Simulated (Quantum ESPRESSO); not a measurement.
# Bands by layer and vacuum level of bilayer H-MoS2, part 2 of 10

Aim: the bands that angle-resolved photoemission would see on bilayer H-MoS2, and the vacuum level.

What experiments report for this system:
- Band energy, shift of valence band maximum towards Fermi level from monolayer to bilayer: 0.15 eV (spatially resolved valence-band photoemission (XPEEM); APCVD-grown islands on graphite; 20 K; Difference between two island locations on HOPG, from angle-integrated spectra relative to Fermi level; measurement temperature not shown in the passage). “Inter-Layer Coupling Induced Valence Band Edge Shift in Mono- to Few-Layer MoS2”, 2017, pmc:5233980.
- Band energy, upper valence subband at Gamma (VB maximum), binding energy against Fermi level (approximate): 1.3 eV (ARPES; MBE-grown, nominal 1.4 ML, bilayer growth on graphene/Ir(111); 20 K; Mixed-thickness sample (1.4 ML total coverage); relative to the substrate-dependent Fermi level). “Narrow photoluminescence peak of epitaxial MoS2 on graphene/Ir(111)”, 2018, arxiv:1809.01886.
- Band energy, splitting of the two upper valence bands at Gamma (interlayer coupling of S pz): 720 meV (static ARPES, 80 eV photons; epitaxial bilayer on Ag(111); 70 K; Bilayer supported on metallic Ag(111), not freestanding). “Momentum-resolved linear dichroism in bilayer MoS2”, 2019, arxiv:1910.01848.

Quantum ESPRESSO 7.5; DFT, PBE, plane waves, ultrasoft GBRV pseudopotentials, scalar-relativistic.

So far, gap on the k-mesh (eV): step 2 (the crystal that the slab is cut from: self-consistent run) 0.888.

The database entry behind the starting cell differs from later determinations by our own check (about 0.3 % long), so it need not match the best structure at ambient conditions.

### 3. The crystal that the slab is cut from: levels for the DOS

The levels for the density of states are solved on the fixed potential, without another SCF cycle.

File nscf.in:

```
&control
  calculation = 'nscf'
  prefix = 'pes'
  outdir = './tmp'
  pseudo_dir = './pp'
  verbosity = 'high'
/
&system
  ibrav = 0
  nat = 6
  ntyp = 2
  ecutwfc = 40.0
  ecutrho = 200.0
  occupations = 'smearing'
  nbnd = 38
  smearing = 'fd'
  degauss = 0.00147
/
&electrons
  conv_thr = 3.6e-08
  mixing_beta = 0.5
  electron_maxstep = 120
  diago_full_acc = .true.
/
ATOMIC_SPECIES
Mo 95.9500 mo_pbe_v1.uspp.F.UPF
S 32.0600 s_pbe_v1.4.uspp.F.UPF
CELL_PARAMETERS angstrom
 3.169000000 0.000000000 0.000000000
 -1.584500000 2.744434505 0.000000000
 0.000000000 0.000000000 12.324000000
ATOMIC_POSITIONS crystal
Mo 0.666666667 0.333333333 0.750000000
Mo 0.333333333 0.666666667 0.250000000
S 0.666666667 0.333333333 0.377000000
S 0.333333333 0.666666667 0.877000000
S 0.666666667 0.333333333 0.123000000
S 0.333333333 0.666666667 0.623000000
K_POINTS automatic
12 12 4 0 0 0
```

Launch:

```console
$ OMP_NUM_THREADS=1 mpirun -n 4 pw.x -nk 4 -in nscf.in > nscf.out
```

What it wrote:

```text
[banner, memory and clock lines left out]
Program PWSCF v.7.5 starts

          URL

     Atomic positions and unit cell read from directory:
     ./tmp/pes.save/

     Message from routine setup:
     using ibrav=0 with symmetry is DISCOURAGED, use correct ibrav instead

     G-vector sticks info

     bravais-lattice index     =            0
     lattice parameter (alat)  =       5.9885  a.u.
     unit-cell volume          =     723.3082 (a.u.)^3
     number of atoms/cell      =            6
     number of atomic types    =            2
     number of electrons       =        52.00
     number of Kohn-Sham states=           38
     kinetic-energy cutoff     =      40.0000  Ry
     charge density cutoff     =     200.0000  Ry
     Exchange-correlation=  SLA  PW   PBX  PBC
                           (   1   4   3   4   0   0   0)

     celldm(1)=   5.988542  celldm(2)=   0.000000  celldm(3)=   0.000000
     celldm(4)=   0.000000  celldm(5)=   0.000000  celldm(6)=   0.000000

     crystal axes: (cart. coord. in units of alat)
               a(1) = (   1.000000   0.000000   0.000000 )
               a(2) = (  -0.500000   0.866025   0.000000 )
               a(3) = (   0.000000   0.000000   3.888924 )

     reciprocal axes: (cart. coord. in units 2 pi/alat)
               b(1) = (  1.000000  0.577350 -0.000000 )
               b(2) = (  0.000000  1.154701  0.000000 )
               b(3) = (  0.000000 -0.000000  0.257141 )

     PseudoPot. # 1 for Mo read from file:
     ./pp/mo_pbe_v1.uspp.F.UPF
     Pseudo is Ultrasoft + core correction, Zval = 14.0
     Generated by new atomic code, or converted to UPF format
     Using radial grid of  889 points,  6 beta functions with:
                l(1) =   0
                l(2) =   0
                l(3) =   1
                l(4) =   1
                l(5) =   2
                l(6) =   2
     Q(r) pseudized with  6 coefficients,  rinner =    1.000   1.000   1.000
                                                       1.000   1.000

     PseudoPot. # 2 for S  read from file:
     ./pp/s_pbe_v1.4.uspp.F.UPF
     Pseudo is Ultrasoft + core correction, Zval =  6.0
     Generated by new atomic code, or converted to UPF format
     Using radial grid of  907 points,  6 beta functions with:
                l(1) =   0
                l(2) =   0
                l(3) =   1
                l(4) =   1
                l(5) =   2
                l(6) =   2
     Q(r) pseudized with  8 coefficients,  rinner =    1.300   1.300   1.300
                                                       1.300   1.300

     atomic species   valence    mass     pseudopotential
     Mo               14.00    95.95000     Mo( 1.00)
     S                 6.00    32.06000     S ( 1.00)

     24 Sym. Ops., with inversion, found (12 have fractional translation)

                                    s                        frac. trans.

      isym =  1     identity

 cryst.   s( 1) = (     1          0          0      )
                  (     0          1          0      )
                  (     0          0          1      )

 cart.    s( 1) = (  1.0000000  0.0000000  0.0000000 )
                  (  0.0000000  1.0000000  0.0000000 )
                  (  0.0000000  0.0000000  1.0000000 )

      isym =  2     180 deg rotation - cart. axis [0,0,1]

 cryst.   s( 2) = (    -1          0          0      )    f =(  0.0000000 )
                  (     0         -1          0      )       (  0.0000000 )
                  (     0          0          1      )       (  0.5000000 )

 cart.    s( 2) = ( -1.0000000  0.0000000  0.0000000 )    f =(  0.0000000 )
                  (  0.0000000 -1.0000000  0.0000000 )       (  0.0000000 )
                  (  0.0000000  0.0000000  1.0000000 )       (  1.9444620 )

      isym =  3     180 deg rotation - cart. axis [0,1,0]

 cryst.   s( 3) = (    -1          0          0      )    f =( -0.0000000 )
                  (     1          1          0      )       (  0.0000000 )
                  (     0          0         -1      )       (  0.5000000 )

 cart.    s( 3) = ( -1.0000000  0.0000000  0.0000000 )    f =( -0.0000000 )
                  (  0.0000000  1.0000000  0.0000000 )       (  0.0000000 )
                  (  0.0000000  0.0000000 -1.0000000 )       (  1.9444620 )

      isym =  4     180 deg rotation - cart. axis [1,0,0]

 cryst.   s( 4) = (     1          0          0      )
                  (    -1         -1          0      )
                  (     0          0         -1      )

 cart.    s( 4) = (  1.0000000  0.0000000  0.0000000 )
                  (  0.0000000 -1.0000000  0.0000000 )
                  (  0.0000000  0.0000000 -1.0000000 )

      isym =  5      60 deg rotation - cryst. axis [0,0,1]

 cryst.   s( 5) = (     1          1          0      )    f =( -0.0000000 )
                  (    -1          0          0      )       (  0.0000000 )
                  (     0          0          1      )       (  0.5000000 )

 cart.    s( 5) = (  0.5000000 -0.8660254  0.0000000 )    f =( -0.0000000 )
                  (  0.8660254  0.5000000  0.0000000 )       (  0.0000000 )
                  (  0.0000000  0.0000000  1.0000000 )       (  1.9444620 )

      isym =  6      60 deg rotation - cryst. axis [0,0,-1]

 cryst.   s( 6) = (     0         -1          0      )    f =( -0.0000000 )
                  (     1          1          0      )       (  0.0000000 )
                  (     0          0          1      )       (  0.5000000 )

 cart.    s( 6) = (  0.5000000  0.8660254  0.0000000 )    f =( -0.0000000 )
                  ( -0.8660254  0.5000000  0.0000000 )       (  0.0000000 )
                  (  0.0000000  0.0000000  1.0000000 )       (  1.9444620 )

      isym =  7     120 deg rotation - cryst. axis [0,0,1]

 cryst.   s( 7) = (     0          1          0      )
                  (    -1         -1          0      )
                  (     0          0          1      )

 cart.    s( 7) = ( -0.5000000 -0.8660254  0.0000000 )
                  (  0.8660254 -0.5000000  0.0000000 )
                  (  0.0000000  0.0000000  1.0000000 )

      isym =  8     120 deg rotation - cryst. axis [0,0,-1]

 cryst.   s( 8) = (    -1         -1          0      )
                  (     1          0          0      )
                  (     0          0          1      )

 cart.    s( 8) = ( -0.5000000  0.8660254  0.0000000 )
                  ( -0.8660254 -0.5000000  0.0000000 )
                  (  0.0000000  0.0000000  1.0000000 )

      isym =  9     180 deg rotation - cryst. axis [1,-1,0]

 cryst.   s( 9) = (     0         -1          0      )    f =(  0.0000000 )
[...]
13.4178  13.4178  16.5180  16.6478  19.0496  19.5701

     occupation numbers
     1.0000   1.0000   1.0000   1.0000   1.0000   1.0000   1.0000   1.0000
     1.0000   1.0000   1.0000   1.0000   1.0000   1.0000   1.0000   1.0000
     1.0000   1.0000   1.0000   1.0000   1.0000   1.0000   1.0000   1.0000
     1.0000   1.0000   0.0000   0.0000   0.0000   0.0000   0.0000   0.0000
     0.0000   0.0000   0.0000   0.0000   0.0000   0.0000

          k = 0.0000 0.0000 0.0643 (  3035 PWs)   bands (ev):

   -50.5613 -50.5613 -24.7015 -24.7014 -24.4818 -24.4818 -24.4818 -24.4818
    -3.9391  -3.7522  -2.6836  -2.3748   4.2422   4.9517   7.7149   7.7149
     7.7243   7.7243   7.7842   8.8134   8.8134   8.8463   8.8463   9.1465
    10.3512  10.9181  13.0806  13.0806  13.0977  13.0977  13.2769  13.2769
    13.3958  13.3958  16.5408  16.6321  19.1208  19.4957

     occupation numbers
     1.0000   1.0000   1.0000   1.0000   1.0000   1.0000   1.0000   1.0000
     1.0000   1.0000   1.0000   1.0000   1.0000   1.0000   1.0000   1.0000
     1.0000   1.0000   1.0000   1.0000   1.0000   1.0000   1.0000   1.0000
     1.0000   1.0000   0.0000   0.0000   0.0000   0.0000   0.0000   0.0000
     0.0000   0.0000   0.0000   0.0000   0.0000   0.0000

          k = 0.0000 0.0000-0.1286 (  3046 PWs)   bands (ev):

[...]
13.3400  13.3400  16.5900  16.5900  19.3007  19.3007

     occupation numbers
[...]
0.0000   0.0000   0.0000   0.0000   0.0000   0.0000

          k = 0.0000 0.0962 0.0000 (  3053 PWs)   bands (ev):

[...]
13.3062  13.3119  17.0108  17.1275  19.4819  19.5479

     occupation numbers
[...]
0.0000   0.0000   0.0000   0.0000   0.0000   0.0000

          k = 0.0000 0.0962 0.0643 (  3054 PWs)   bands (ev):

[...]
13.3078  13.3147  17.0310  17.1132  19.5552  19.6872

     occupation numbers
[...]
0.0000   0.0000   0.0000   0.0000   0.0000   0.0000

          k = 0.0000 0.0962-0.1286 (  3038 PWs)   bands (ev):

[...]
13.3130  13.3130  17.0751  17.0751  19.7400  19.7400

     occupation numbers
[...]
0.0000   0.0000   0.0000   0.0000   0.0000   0.0000

          k = 0.0000 0.1925 0.0000 (  3069 PWs)   bands (ev):

[...]
13.6174  13.7547  18.0099  18.2178  19.5375  19.8631

     occupation numbers
[...]
0.0000   0.0000   0.0000   0.0000   0.0000   0.0000

          k = 0.0000 0.1925 0.0643 (  3079 PWs)   bands (ev):

[...]
13.6443  13.7395  18.0440  18.1919  19.5325  19.8201

     occupation numbers
[...]
0.0000   0.0000   0.0000   0.0000   0.0000   0.0000

          k = 0.0000 0.1925-0.1286 (  3074 PWs)   bands (ev):

[...]
occupation numbers
[...]
k = 0.0000 0.2887 0.0000 (  3078 PWs)   bands (ev):

[...]
occupation numbers
[...]
k = 0.0000 0.2887 0.0643 (  3079 PWs)   bands (ev):

[...]
occupation numbers
[...]
k = 0.0000 0.2887-0.1286 (  3080 PWs)   bands (ev):

[...]
occupation numbers
[...]
k = 0.0000 0.3849 0.0000 (  3080 PWs)   bands (ev):

[...]
occupation numbers
[...]
k = 0.0000 0.3849 0.0643 (  3083 PWs)   bands (ev):

[...]
occupation numbers
[...]
k = 0.0000 0.3849-0.1286 (  3086 PWs)   bands (ev):

[...]
occupation numbers
[...]
k = 0.0000 0.4811 0.0000 (  3092 PWs)   bands (ev):

[...]
occupation numbers
[...]
k = 0.0000 0.4811 0.0643 (  3083 PWs)   bands (ev):

[...]
k = 0.0000 0.4811-0.1286 (  3072 PWs)   bands (ev):

[...]
k = 0.0000-0.5774 0.0000 (  3096 PWs)   bands (ev):

[...]
k = 0.0000-0.5774 0.0643 (  3082 PWs)   bands (ev):

[...]
k = 0.0000-0.5774-0.1286 (  3084 PWs)   bands (ev):

[...]
k = 0.0833 0.1443 0.0000 (  3068 PWs)   bands (ev):

[...]
k = 0.0833 0.1443 0.0643 (  3076 PWs)   bands (ev):

[...]
k = 0.0833 0.1443-0.1286 (  3052 PWs)   bands (ev):

[...]
k = 0.0833 0.2406 0.0000 (  3077 PWs)   bands (ev):

[...]
k = 0.0833 0.2406 0.0643 (  3081 PWs)   bands (ev):

[...]
k = 0.0833 0.2406-0.1286 (  3078 PWs)   bands (ev):

[...]
k = 0.0833 0.3368-0.1286 (  3078 PWs)   bands (ev):

[...]
k = 0.0833 0.4330-0.1286 (  3092 PWs)   bands (ev):

[...]
k = 0.0833 0.5292-0.1286 (  3108 PWs)   bands (ev):

[...]
k = 0.1667 0.2887-0.1286 (  3102 PWs)   bands (ev):

[...]
k = 0.1667 0.3849-0.1286 (  3082 PWs)   bands (ev):

[...]
k = 0.1667 0.4811-0.1286 (  3098 PWs)   bands (ev):

[...]
k = 0.1667 0.5774 0.0000 (  3100 PWs)   bands (ev):

[...]
k = 0.1667 0.5774 0.0643 (  3117 PWs)   bands (ev):

[...]
k = 0.1667 0.5774-0.1286 (  3114 PWs)   bands (ev):

[...]
k = 0.2500 0.4330 0.0000 (  3098 PWs)   bands (ev):

[...]
k = 0.2500 0.4330 0.0643 (  3117 PWs)   bands (ev):

[...]
occupation numbers
[...]
k = 0.2500 0.4330-0.1286 (  3100 PWs)   bands (ev):

[...]
occupation numbers
[...]
k = 0.2500 0.5292 0.0000 (  3122 PWs)   bands (ev):

[...]
occupation numbers
[...]
k = 0.2500 0.5292 0.0643 (  3120 PWs)   bands (ev):

[...]
occupation numbers
[...]
k = 0.2500 0.5292-0.1286 (  3118 PWs)   bands (ev):

[...]
15.0419  15.0419  17.5178  17.5178  18.6597  18.6597

     occupation numbers
[...]
0.0000   0.0000   0.0000   0.0000   0.0000   0.0000

          k = 0.3333 0.5774 0.0000 (  3132 PWs)   bands (ev):

[...]
15.2007  15.2007  16.7605  18.0262  18.0262  18.5515

     occupation numbers
[...]
0.0000   0.0000   0.0000   0.0000   0.0000   0.0000

          k = 0.3333 0.5774 0.0643 (  3132 PWs)   bands (ev):

[...]
15.1730  15.1730  17.0214  18.1353  18.1353  18.2518

     occupation numbers
[...]
0.0000   0.0000   0.0000   0.0000   0.0000   0.0000

          k = 0.3333 0.5774-0.1286 (  3114 PWs)   bands (ev):

   -50.5168 -50.5168 -24.7730 -24.7730 -24.7288 -24.7288 -24.6133 -24.6133
    -1.6508  -1.6508  -1.5973  -1.5973   4.8574   4.8574   5.6441   5.6441
     6.2120   6.2120   6.5540   6.5540   7.5548   7.5548   8.1082   8.1082
    10.2869  10.2869  12.0332  12.0332  13.2863  13.2863  13.8558  13.8558
    15.1451  15.1451  17.6205  17.6205  18.2672  18.2672

     occupation numbers
     1.0000   1.0000   1.0000   1.0000   1.0000   1.0000   1.0000   1.0000
     1.0000   1.0000   1.0000   1.0000   1.0000   1.0000   1.0000   1.0000
     1.0000   1.0000   1.0000   1.0000   1.0000   1.0000   1.0000   1.0000
     1.0000   1.0000   0.0000   0.0000   0.0000   0.0000   0.0000   0.0000
     0.0000   0.0000   0.0000   0.0000   0.0000   0.0000

     the Fermi energy is    11.4197 ev
     (compare with:    11.4200 eV, computed in scf)

     XML data file, pseudopotentials, collected wavefunctions

                                        0.00s GPU  (     909 calls)
```

Elapsed: 12 s, on 4 MPI ranks of AMD EPYC 9R45, shared host.

(Part 2 of 10 ends here.)

[Logs are printed without paths, hosts, clocks, repeated set-up lines and the standing remarks that a program may print on its own settings, such as how far it seeks lower states.]

[Hosts, paths, dates, database ids (printed as entryN), source tags and the programs' standing remarks are cut or masked in the printed files.]

[Maps of the electrostatic potential energy from the unnamed code leave out the sawtooth potential of an applied field or a dipole correction, so their vacuum need not be flat; work functions include it.]
